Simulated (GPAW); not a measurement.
Records of electronic-structure calculations.

## Near-edge structure at the Li K edge of Li on a Na site in NaMoO2

The cell holds 16 atoms: 4 Mo, 1 Li, 3 Na and 8 O. Cell: a = 6.417 Å, b = 6.417 Å, c = 6.417 Å, α = 60.5°, β = 60.5°, γ = 60.5°. It derives from NaMoO2. Li on a Na site, neutral, in a 16-site supercell of NaMoO2, atoms relaxed.

| Property | Result |
| --- | --- |
| method | X-ray absorption from dipole matrix elements to empty bands, plane-wave PAW PBE (and 2 further levels or steps) |
| program | GPAW 26.7.0 |
| settings of one run | absorber element Li, edge K, core hole XCH, cutoff 450 eV, 4×4×4 k-mesh, smearing width 0.1 eV, charge keyword -1 e, hole distance 6.417 Å, k mesh spectrum 5×5×5, empty bands 110, core width tabulated 0.036 eV |
| cost | 7 runs, 26 min in all on 4 MPI ranks of Arm Neoverse V1, shared host (the runs of this entry) |
| notes | The holes are only 6.4 Å apart, so the shape is probably not converged with cell size; no larger cell was run here. The mesh is coarse (0.24 Å⁻¹ between points), so small maxima may be mesh ripples. |
| absorber and edge | Li K, atom 5 of the ground-state input (counted from 1) |
| surroundings | 6 O at 2.33 Å (octahedral; the defect atom itself) |
| highest intensity below 16 eV | 3.5 eV above the zero, height 3.77 |
| photon energy of the zero, with the added terms | 57.1 eV (raw 60.4 eV; uncertain by a few eV) |

The Li K edge of atom 5, with 6 O at 2.33 Å (octahedral; the defect atom itself), has its highest intensity of the first 16 eV at 3.5 eV above the zero, near 61 eV in photon energy (uncertain by a few eV), 3.8 times the mean level of the first 20 eV (Gaussian full width 0.9 eV up to 4 eV, rising linearly to 3.5 eV at 25 eV). The O K spectra of the 2 sites differ in shape by up to 19 % r.m.s. after the best shift, and their zeros spread over 0.02 eV.

[Hosts, paths, dates, database ids (printed as entryN), source tags and the programs' standing remarks are cut or masked in the printed files.]

[Lists of maxima count a maximum above −3 eV only where it reaches 4 % of the highest in the window and stands out from its surroundings by 2 % of it (1.5 % where it reaches 55 %); shoulders and weaker maxima are passed over, and of the rest the first, up to two pre-edge ones and the few strongest are named.]
